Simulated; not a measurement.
# Cs_Mg (−1) in a 72-atom cell of MgF2 (P4_2/mnm)

How does the lattice of MgF2 (P4_2/mnm) respond to Cs_Mg at charge −1, and which states lie at the filling edge? The model is a cell of 72 host atoms with 1 Mg taken out and 1 Cs put in.

Program: an electronic-structure code. Level of theory: plane-wave PAW DFT, PBEsol; relaxation and single points of a defect supercell at fixed charge in a uniform background. Results are calculated unless marked as measured.

### Step 1. The starting structure

The cell holds 72 atoms: 23 Mg, 48 F and 1 Cs. Cell: a = 9.279 Å, b = 9.279 Å, c = 9.191 Å, α = 90.0°, β = 90.0°, γ = 90.0°. It derives from MgF2 (space group P4_2/mnm). Nearest the centre at fractional (0.500, 0.500, 0.667): Cs68 at 0.00 Å, F15 at 1.99 Å, F71 at 1.99 Å, F48 at 2.00 Å, F28 at 2.00 Å, F54 at 2.00 Å, F34 at 2.00 Å, Mg62 at 3.06 Å. The cell carries charge −1.

As a file:

```xyz
72
Lattice="9.2787 0.0000 0.0000 0.0000 9.2787 0.0000 0.0000 0.0000 9.1909" Properties=species:S:1:pos:R:3 pbc="T T T"
Mg    2.3197    2.3197    1.5318
Mg    0.0000    0.0000    0.0000
F     3.2315    3.2315    0.0000
F     3.7276    0.9118    1.5318
F     1.4079    1.4079    0.0000
F     0.9118    3.7276    1.5318
Mg    2.3197    2.3197    4.5955
Mg    0.0000    0.0000    3.0636
F     3.2315    3.2315    3.0636
F     3.7276    0.9118    4.5955
F     1.4079    1.4079    3.0636
F     0.9118    3.7276    4.5955
Mg    2.3197    2.3197    7.6591
Mg    0.0000    0.0000    6.1273
F     3.2315    3.2315    6.1273
F     3.7276    0.9118    7.6591
F     1.4079    1.4079    6.1273
F     0.9118    3.7276    7.6591
Mg    2.3197    6.9591    1.5318
Mg    0.0000    4.6394    0.0000
F     3.2315    7.8709    0.0000
F     3.7276    5.5512    1.5318
F     1.4079    6.0472    0.0000
F     0.9118    8.3669    1.5318
Mg    2.3197    6.9591    4.5955
Mg    0.0000    4.6394    3.0636
F     3.2315    7.8709    3.0636
F     3.7276    5.5512    4.5955
F     1.4079    6.0472    3.0636
F     0.9118    8.3669    4.5955
Mg    2.3197    6.9591    7.6591
Mg    0.0000    4.6394    6.1273
F     3.2315    7.8709    6.1273
F     3.7276    5.5512    7.6591
F     1.4079    6.0472    6.1273
F     0.9118    8.3669    7.6591
Mg    6.9591    2.3197    1.5318
Mg    4.6394    0.0000    0.0000
F     7.8709    3.2315    0.0000
F     8.3669    0.9118    1.5318
F     6.0472    1.4079    0.0000
F     5.5512    3.7276    1.5318
Mg    6.9591    2.3197    4.5955
Mg    4.6394    0.0000    3.0636
F     7.8709    3.2315    3.0636
F     8.3669    0.9118    4.5955
F     6.0472    1.4079    3.0636
F     5.5512    3.7276    4.5955
Mg    6.9591    2.3197    7.6591
Mg    4.6394    0.0000    6.1273
F     7.8709    3.2315    6.1273
F     8.3669    0.9118    7.6591
F     6.0472    1.4079    6.1273
F     5.5512    3.7276    7.6591
Mg    6.9591    6.9591    1.5318
Mg    4.6394    4.6394    0.0000
F     7.8709    7.8709    0.0000
F     8.3669    5.5512    1.5318
F     6.0472    6.0472    0.0000
F     5.5512    8.3669    1.5318
Mg    6.9591    6.9591    4.5955
Mg    4.6394    4.6394    3.0636
F     7.8709    7.8709    3.0636
F     8.3669    5.5512    4.5955
F     6.0472    6.0472    3.0636
F     5.5512    8.3669    4.5955
Mg    6.9591    6.9591    7.6591
Cs    4.6394    4.6394    6.1273
F     7.8709    7.8709    6.1273
F     8.3669    5.5512    7.6591
F     6.0472    6.0472    6.1273
F     5.5512    8.3669    7.6591
```

Screening for the image-charge correction: ε∞ = (2.03, 2.03, 2.06), ε0 = (5.73, 5.73, 4.84), from a response run on this crystal (DFPT, PBEsol) at that run's own cell.

The cell's shortest repeat is 9.2 Å.

### Step 2. Relaxing the atoms, PBEsol

Random displacements of about 0.05 Å break the site symmetry at the start, so that the relaxation can reach a distorted minimum if there is one. Forces are taken at one point at (¼, ¼, ¼). The cell holds 1 electron more than the neutral one, with a uniform background that keeps it neutral on the whole.

Input file qm1.relax/input.yaml:

```yaml
crystal:
  lattice:
    - [4.63936861, 0.0, 0.0]
    - [0.0, 4.63936861, 0.0]
    - [0.0, 0.0, 3.06364118]
  atoms:
    - { symbol: Mg, position: [0.5, 0.5, 0.5] }
    - { symbol: Mg, position: [0.0, 0.0, 0.0] }
    - { symbol: F, position: [0.69653738, 0.69653738, 0.0] }
    - { symbol: F, position: [0.80346262, 0.19653738, 0.5] }
    - { symbol: F, position: [0.30346262, 0.30346262, 0.0] }
    - { symbol: F, position: [0.19653738, 0.80346262, 0.5] }
  supercell: [2, 2, 3]
  defects: [{ substitution: { at: 67, symbol: Cs } }]
total_charge: -1
basis:
  ecutwfc: 420
  xc_grid: 2
hamiltonian:
  xc: pbesol
  pseudopotentials: { kind: paw, paw: { folder: soft_1 }, xc_functional: pbe }
kpoints:
  mp_grid: { grid: [1, 1, 1], shift: [0.25, 0.25, 0.25] }
scf:
  occupations: { method: fixed }
  max_iter: 60
output:
  forces: true
  charged_corrections: { epsilon: [2.03, 2.03, 2.06], static_epsilon: [5.73, 5.73, 4.84] }
relax:
  f_tol: 0.02
  max_steps: 80
  random_displacement: { amplitude: 0.05, seed: 4217 }
checkpoint:
  write: "../qm1.relax.run"
  compress: false
  write_wavefunctions: true
  write_every: 100000
```

On the command line:

```sh
> dft run input.yaml --threads 4 --pin off --max-ram 15073MiB --backend cpu --events-out ev --progress --plain --runs-dir out
```

Numbers of over 12 decimals in the logs are rounded to 6 here.

What it wrote:

```text
[... repeated set-up lines and file paths are left out, and long positions are rounded to six places ...]
Engine: dft, aarch64-unknown-linux-gnu
Pseudopotentials: kind: paw
Pseudopotential: Mg, paw, valence charge 10, recommended cutoff 420 eV (normal), soft_1/Mg.paw
Pseudopotential: F, paw, valence charge 7, recommended cutoff 420 eV (normal), soft_1/F.paw
Pseudopotential: Cs, paw, valence charge 9, recommended cutoff 420 eV (normal), soft_1/Cs.paw
Functional definition: PBEsol
  exchange = pbesol_x
  correlation = pbesol_c
Crystal: 72 atoms, lattice volume = 791.292 Å³
Basis set: ecut = 420 eV, 15483 PW (Γ), exchange–correlation on 128×128×128 points (8 copies of the dense FFT grid, shifted against one another)
Bands: 360, of which v1, the nominal top of the filled ones, is band 288 counted from 1 (287 counted from 0)
Symmetry: 1 space group operations
k-points: 1
Non-local potential: Mg, projectors of the file, l = 0: 3, l = 1: 2, l = 2: 1
Non-local potential: F, projectors of the file, l = 0: 2, l = 1: 2, l = 2: 1
Non-local potential: Cs, projectors of the file, l = 0: 3, l = 1: 2, l = 2: 2, l = 3: 2
PAW form: soft (Blöchl's): semilocal exchange-correlation on the pseudo side does not see the compensation charge
PAW frozen core: Mg, regenerated for the run's functional, and the local potential with it (the file was generated under x = pbe(κ = 0.804, μ = 0.219515), c = pbe(β = 0.066725))
PAW frozen core: F, regenerated for the run's functional, and the local potential with it (the file was generated under x = pbe(κ = 0.804, μ = 0.219515), c = pbe(β = 0.066725))
PAW frozen core: Cs, regenerated for the run's functional, and the local potential with it (the file was generated under x = pbe(κ = 0.804, μ = 0.219515), c = pbe(β = 0.066725))
PAW one-centre angular grid: Mg, 110 points (default); XC on 64 Gauss nodes
PAW one-centre angular grid: F, 110 points (default); XC on 64 Gauss nodes
PAW one-centre angular grid: Cs, 194 points (default); XC on 64 Gauss nodes
Initial density: superposition of atomic densities (chi_scale 0.1, normalization cell, long waves kept (reshape's long-wave potential 0.09 eV rms))
Initial wavefunctions: pseudopotential atomic-orbital guess
Functional: x = pbesol(κ = 0.804, μ = 0.123457), c = pbesol(β = 0.046)
SCF iter   1: F=—  HF=-88106.292929 eV  |F-HF|=—  |Δ(HF+E_count)|=         —  Δρ=1.18e-1  dr2=8.17e1  ethr=3.10e-3  ⟨swp⟩=5.0  Hψ=1067  notcnv=0  defer=68
preconditioner: auto → Resta (q_TF=auto, 2.588 Å⁻¹)  ε∞=3.0  [insulator: Δε(μ)=4.363 eV  Ē_g=18.256 eV  n_scr=250 (ndim 8)  ℏωp=26.1 eV  f_vac=0.002  ε∞_Penn≈3.0]
SCF iter   2: F=—  HF=-88081.658194 eV  |F-HF|=—  |Δ(HF+E_count)|=    2.46e1  Δρ=4.71e-2  dr2=1.68e1  ethr=3.10e-3  ⟨swp⟩=3.0  Hψ=657  notcnv=0  defer=68
SCF iter   3: F=—  HF=-88078.207343 eV  |F-HF|=—  |Δ(HF+E_count)|=    3.45e0  Δρ=1.84e-2  dr2=3.11e0  ethr=2.91e-3  ⟨swp⟩=3.0  Hψ=653  notcnv=0  defer=68
SCF iter   4: F=—  HF=-88077.471009 eV  |F-HF|=—  |Δ(HF+E_count)|=   7.36e-1  Δρ=4.60e-3  dr2=2.06e-1  ethr=5.39e-4  ⟨swp⟩=3.0  Hψ=676  notcnv=0  defer=68
SCF iter   5: F=—  HF=-88077.466694 eV  |F-HF|=—  |Δ(HF+E_count)|=   4.32e-3  Δρ=1.88e-3  dr2=2.77e-2  ethr=3.57e-5  ⟨swp⟩=2.0  Hψ=535  notcnv=0  defer=69
SCF iter   6: F=—  HF=-88077.467923 eV  |F-HF|=—  |Δ(HF+E_count)|=   1.23e-3  Δρ=9.83e-4  dr2=4.88e-3  ethr=4.81e-6  ⟨swp⟩=3.0  Hψ=490  notcnv=0  defer=70
SCF iter   7: F=—  HF=-88077.471462 eV  |F-HF|=—  |Δ(HF+E_count)|=   3.54e-3  Δρ=3.29e-4  dr2=6.30e-4  ethr=8.47e-7  ⟨swp⟩=2.0  Hψ=489  notcnv=0  defer=70
SCF iter   8: F=—  HF=-88077.471674 eV  |F-HF|=—  |Δ(HF+E_count)|=   2.12e-4  Δρ=6.83e-5  dr2=3.27e-5  ethr=1.09e-7  ⟨swp⟩=2.0  Hψ=488  notcnv=0  defer=70
SCF iter   9: F=—  HF=-88077.471730 eV  |F-HF|=—  |Δ(HF+E_count)|=   5.54e-5  Δρ=5.14e-5  dr2=1.21e-5  ethr=1.74e-9  ⟨swp⟩=4.0  Hψ=1136  notcnv=0
SCF iter  10: F=-88077.471729 eV  HF=-88077.471728 eV  |F-HF|=4.76e-7  |Δ(HF+E_count)|=   1.72e-6  Δρ=1.26e-5  dr2=9.52e-7  ethr=1.74e-9  ⟨swp⟩=4.0  Hψ=1005  notcnv=0
SCF 1 converged in 10 iterations: F = -88077.471729 eV  dr2 = 9.52e-7
  greatest PAW one-centre occupation: 1.000 electrons in one spin orbital (limit 2), on the Mg atom at site 25 (counted from 0), in its partial waves of l = 0
relax step   1: F+E_penalty+E_count = -88077.47172853 eV  Δ(F+E_penalty+E_count) = +0.000e0 eV  max|allowed force component| = 9.786e0 eV/Å  Δτ_max = 0.0000 Å  (10 SCF iters, dr2 threshold 1.00e-5 eV, accepted)
[... the SCF cycles and remarks between the steps are left out from here to the last step ...]
relax step   2: F+E_penalty+E_count = -88086.73292006 eV  Δ(F+E_penalty+E_count) = -9.261e0 eV  max|allowed force component| = 5.079e0 eV/Å  Δτ_max = 0.1948 Å  (6 SCF iters, dr2 threshold 1.00e-4 eV, accepted)
relax step   3: F+E_penalty+E_count = -88090.90316476 eV  Δ(F+E_penalty+E_count) = -4.170e0 eV  max|allowed force component| = 1.972e0 eV/Å  Δτ_max = 0.1958 Å  (5 SCF iters, dr2 threshold 1.00e-4 eV, accepted)
relax step   4: F+E_penalty+E_count = -88092.28856404 eV  Δ(F+E_penalty+E_count) = -1.385e0 eV  max|allowed force component| = 4.168e-1 eV/Å  Δτ_max = 0.2000 Å  (5 SCF iters, dr2 threshold 1.00e-4 eV, accepted)
relax step   5: F+E_penalty+E_count = -88092.50608573 eV  Δ(F+E_penalty+E_count) = -2.175e-1 eV  max|allowed force component| = 1.864e-1 eV/Å  Δτ_max = 0.2000 Å  (7 SCF iters, dr2 threshold 1.09e-5 eV, accepted)
relax step   6: F+E_penalty+E_count = -88092.58929619 eV  Δ(F+E_penalty+E_count) = -8.321e-2 eV  max|allowed force component| = 5.687e-2 eV/Å  Δτ_max = 0.2000 Å  (7 SCF iters, dr2 threshold 2.17e-6 eV, accepted)
relax step   7: F+E_penalty+E_count = -88092.61120263 eV  Δ(F+E_penalty+E_count) = -2.191e-2 eV  max|allowed force component| = 4.044e-2 eV/Å  Δτ_max = 0.1439 Å  (8 SCF iters, accepted)
relax step   8: F+E_penalty+E_count = -88092.58326459 eV  Δ(F+E_penalty+E_count) = +2.794e-2 eV  max|allowed force component| = 2.060e-1 eV/Å  Δτ_max = 0.1972 Å  (8 SCF iters, rejected (line search))
relax step   9: F+E_penalty+E_count = -88092.61521108 eV  Δ(F+E_penalty+E_count) = -4.008e-3 eV  max|allowed force component| = 3.527e-2 eV/Å  Δτ_max = 0.0660 Å  (8 SCF iters, accepted)
relax step  10: F+E_penalty+E_count = -88092.61640695 eV  Δ(F+E_penalty+E_count) = -1.196e-3 eV  max|allowed force component| = 8.024e-3 eV/Å  Δτ_max = 0.0148 Å  (5 SCF iters, dr2 threshold 6.29e-7 eV, accepted)
iter 1 solved again at ethr=7.23e-11 eV; its pass at ethr=3.10e-3 eV (dr2=4.17e-7 eV) is discarded
SCF iter   1: F=—  HF=-88092.616399 eV  |F-HF|=—  |Δ(HF+E_count)|=         —  Δρ=7.73e-6  dr2=4.18e-7  ethr=7.23e-11  ⟨swp⟩=1.0  Hψ=874  notcnv=0  defer=68
SCF iter   2: F=—  HF=-88092.616407 eV  |F-HF|=—  |Δ(HF+E_count)|=   7.80e-6  Δρ=4.47e-6  dr2=1.66e-7  ethr=7.23e-11  ⟨swp⟩=2.0  Hψ=580  notcnv=0  defer=68
SCF iter   3: F=-88092.616407 eV  HF=-88092.616407 eV  |F-HF|=1.77e-8  |Δ(HF+E_count)|=   9.53e-8  Δρ=3.02e-6  dr2=4.57e-8  ethr=1.74e-11  ⟨swp⟩=4.0  Hψ=942  notcnv=0
SCF 11 converged in 3 iterations: F = -88092.616407 eV  dr2 = 4.57e-8
relax step  11: F+E_penalty+E_count = -88092.61640699 eV  Δ(F+E_penalty+E_count) = -4.830e-8 eV  max|allowed force component| = 7.991e-3 eV/Å  Δτ_max = 0.0000 Å  (3 SCF iters, accepted)
NSCF: frozen V_eff on 1 k-points
the band table was solved once a step of the walk had ended and its energy, with any forces and stress, was formed, with the checks that follow a solve (1494 applications of the Hamiltonian). They found nothing against the state; [...]
SCF converged after 3 iterations
Free energy (F): -88092.616407 eV
Harris-Foulkes:  -88092.616407 eV  (|F-HF|=1.77e-8)
Internal energy: -88092.616407 eV  (E = F + TS)
E sigma→0 (E₀):  -88092.616407 eV
Fermi energy:    3.583540 eV
--- Per-component energies (eV) ---
  E_band       = -9390.074989
  E_kinetic    = 11355.256623
  E_local      = -65578.664944  (includes V_loc(G=0)·N_el)
  E_nonlocal   = 8721.949138
  E_hartree    = 23137.367589
  E_xc         = -4475.772902
  E_vxc        = -5689.125266  (∫ρ·V_xc dr)
  E_paw        = -21162.110305  (= ΣΔE_a)
  E_vpaw       = -4474.250732  (= ΣTr[D̂ρ^β])
  E_aug_tail   = 0.029062  (compensation charges beyond the density's cutoff)
  E_ewald      = -40094.205913
  E_core_change = 3.535245  (= ΣΔE_core)
  E_smearing   = -0.000000  (= −TS)
  E_closure    = 0.000000  (closes the sum)
  E_deformation_potential = -13.313516  (in the stress; not in F)
  Σ components = -88092.616407   (vs F -88092.616407, Δ=0.00e0)
--- Forces (eV/Å), atoms counted from 1 ---
  atom   1  Mg    -0.00458235    -0.00419243    -0.00016018
  atom   2  Mg     0.00107896    -0.00109587    -0.00436101
  [... 12 atoms left out ...]
  atom  15  F      0.00030036     0.00141953    -0.00000383
  [... 12 atoms left out ...]
  atom  28  F      0.00244444    -0.00372177    -0.00300446
  [... 4 atoms left out ...]
  atom  33  F      0.00520595     0.00074182    -0.00011333
  atom  34  F      0.00228607    -0.00355801     0.00287102
  [... 13 atoms left out ...]
  atom  48  F     -0.00417090     0.00328732    -0.00435297
  [... 5 atoms left out ...]
  atom  54  F     -0.00413492     0.00334659     0.00395616
  [... 1 atom left out ...]
  atom  56  Mg    -0.00170237    -0.00026514    -0.00387644
  [... 5 atoms left out ...]
  atom  62  Mg    -0.00170669    -0.00026091     0.00386522
  [... 5 atoms left out ...]
  atom  68  Cs     0.00258501     0.00146489     0.00035565
  [... 2 atoms left out ...]
  atom  71  F      0.00029500     0.00212738    -0.00001465
  [... 1 atom left out ...]
  max |Σ_I F_I| component: 2.67e-5 eV/Å
--- Charged-cell corrections in eV (Makov–Payne, q = -1.000 e, ε = [5.730, 5.730, 4.840]) ---
  F (periodic)     = -88092.616407  (uncorrected; the corrections below are reported, never added to it)
  E_corr1          = +0.406973  (monopole, q²α_M/2ε̄L, of the cell on which ε is isotropic)
  F Makov-Payne    = -88092.209434  (F + E_corr1; no measured alignment; for a localised charge, not one spread in a band: unchecked)
  no potential alignment in this run, which stands beside a crystal: run the host's input off dft write-host-input, and read the two finished runs by dft place-levels (neither reads a slab, a wire or a sheet, whose cell leaves a vacuum)
--- Band table (eV) ---
  k-point 0: bands = ["-68.1763", "-68.1679", "-68.1472", "-68.0691", [... 352 left out ...] "18.0951", "18.1191", "18.1819", "18.2199"]
--- Relaxed structure (11 steps of the walk, 10 accepted, 0 SCFs on fresh bases) ---
  F+E_penalty+E_count = -88092.61640699 eV   max|allowed force component| = 7.991e-3 eV/Å
  atoms:
    - { symbol: Mg, position: [0.241796, 0.252635, 0.166655] }
    - { symbol: Mg, position: [0.003768, -0.000657, 0.002482] }
    [... 12 atoms left out ...]
    - { symbol: F, position: [0.322910, 0.347047, 0.666658] }
    [... 12 atoms left out ...]
    - { symbol: F, position: [0.386728, 0.603198, 0.468892] }
    [... 4 atoms left out ...]
    - { symbol: F, position: [0.348150, 0.847068, 0.666657] }
    - { symbol: F, position: [0.386744, 0.603222, 0.864424] }
    [... 13 atoms left out ...]
    - { symbol: F, position: [0.599226, 0.351855, 0.431143] }
    [... 5 atoms left out ...]
    - { symbol: F, position: [0.599272, 0.351892, 0.902196] }
    [... 1 atom left out ...]
    - { symbol: Mg, position: [0.495501, 0.498881, 0.005637] }
    [... 5 atoms left out ...]
    - { symbol: Mg, position: [0.495497, 0.498869, 0.327677] }
    [... 5 atoms left out ...]
    - { symbol: Cs, position: [0.567869, 0.484448, 0.666652] }
    [... 2 atoms left out ...]
    - { symbol: F, position: [0.643136, 0.737806, 0.666651] }
    [... 1 atom left out ...]
```

Wall time 1.9 min (4 threads of Arm Neoverse V2, shared host); peak memory 1.8 GiB; 7.2 min of CPU time.

Step by step:

| step | energy less that of the first step (eV) | largest force component (eV/Å) |
| --- | --- | --- |
| 1 | 0.0000 | 9.7860 |
| 2 | -9.2612 | 5.0792 |
| 3 | -13.4314 | 1.9724 |
| 4 | -14.8168 | 0.4168 |
| 5 | -15.0344 | 0.1864 |
| 6 | -15.1176 | 0.0569 |
| 7 | -15.1395 | 0.0404 |
| 8 | -15.1115 | 0.2060 |
| 9 | -15.1435 | 0.0353 |
| 10 | -15.1447 | 0.0080 |
| 11 | -15.1447 | 0.0080 |

Relaxation step 8 was tried and not accepted.

The atoms that moved most (Å, from the sites as typed, ahead of the random displacement):

| atom | dx | dy | dz | length |
| --- | --- | --- | --- | --- |
| F71 | -0.080 | 0.798 | 0.000 | 0.802 |
| F48 | 0.008 | -0.463 | -0.633 | 0.784 |
| F54 | 0.009 | -0.463 | 0.633 | 0.784 |
| Cs68 | 0.629 | -0.145 | 0.000 | 0.646 |
| F41 | 0.181 | -0.237 | 0.140 | 0.329 |
| F47 | 0.181 | -0.237 | -0.140 | 0.329 |
| F28 | -0.140 | 0.045 | -0.286 | 0.321 |
| F34 | -0.140 | 0.045 | 0.286 | 0.321 |

The largest force component ends at 0.0080 eV/Å, within the tolerance of 0.02 eV/Å. The energy fell by 15.14 eV, counted from the randomly displaced start.

Neighbours of Cs68 at the end:

| atom | distance (Å) |
| --- | --- |
| F71 | 2.452 |
| F48 | 2.507 |
| F54 | 2.507 |
| F15 | 2.606 |
| F28 | 2.710 |
| F34 | 2.710 |
| F51 | 2.925 |
| Mg62 | 3.190 |
| Mg56 | 3.190 |
| F53 | 3.208 |

(Continued in part 2 of 2.)

[Logs are printed without paths, hosts, clocks, repeated set-up lines and the standing remarks that a program may print on its own settings, such as how far it seeks lower states.]

[Hosts, paths, dates, database ids (printed as entryN), source tags and the programs' standing remarks are cut or masked in the printed files.]

[A defect's name tells the site on which it was built; relaxed atoms can leave that site.]

[For some hosts the program warned that the k-mesh of the response run may be too coarse for force constants and the static dielectric constant; such warnings are not shown here.]
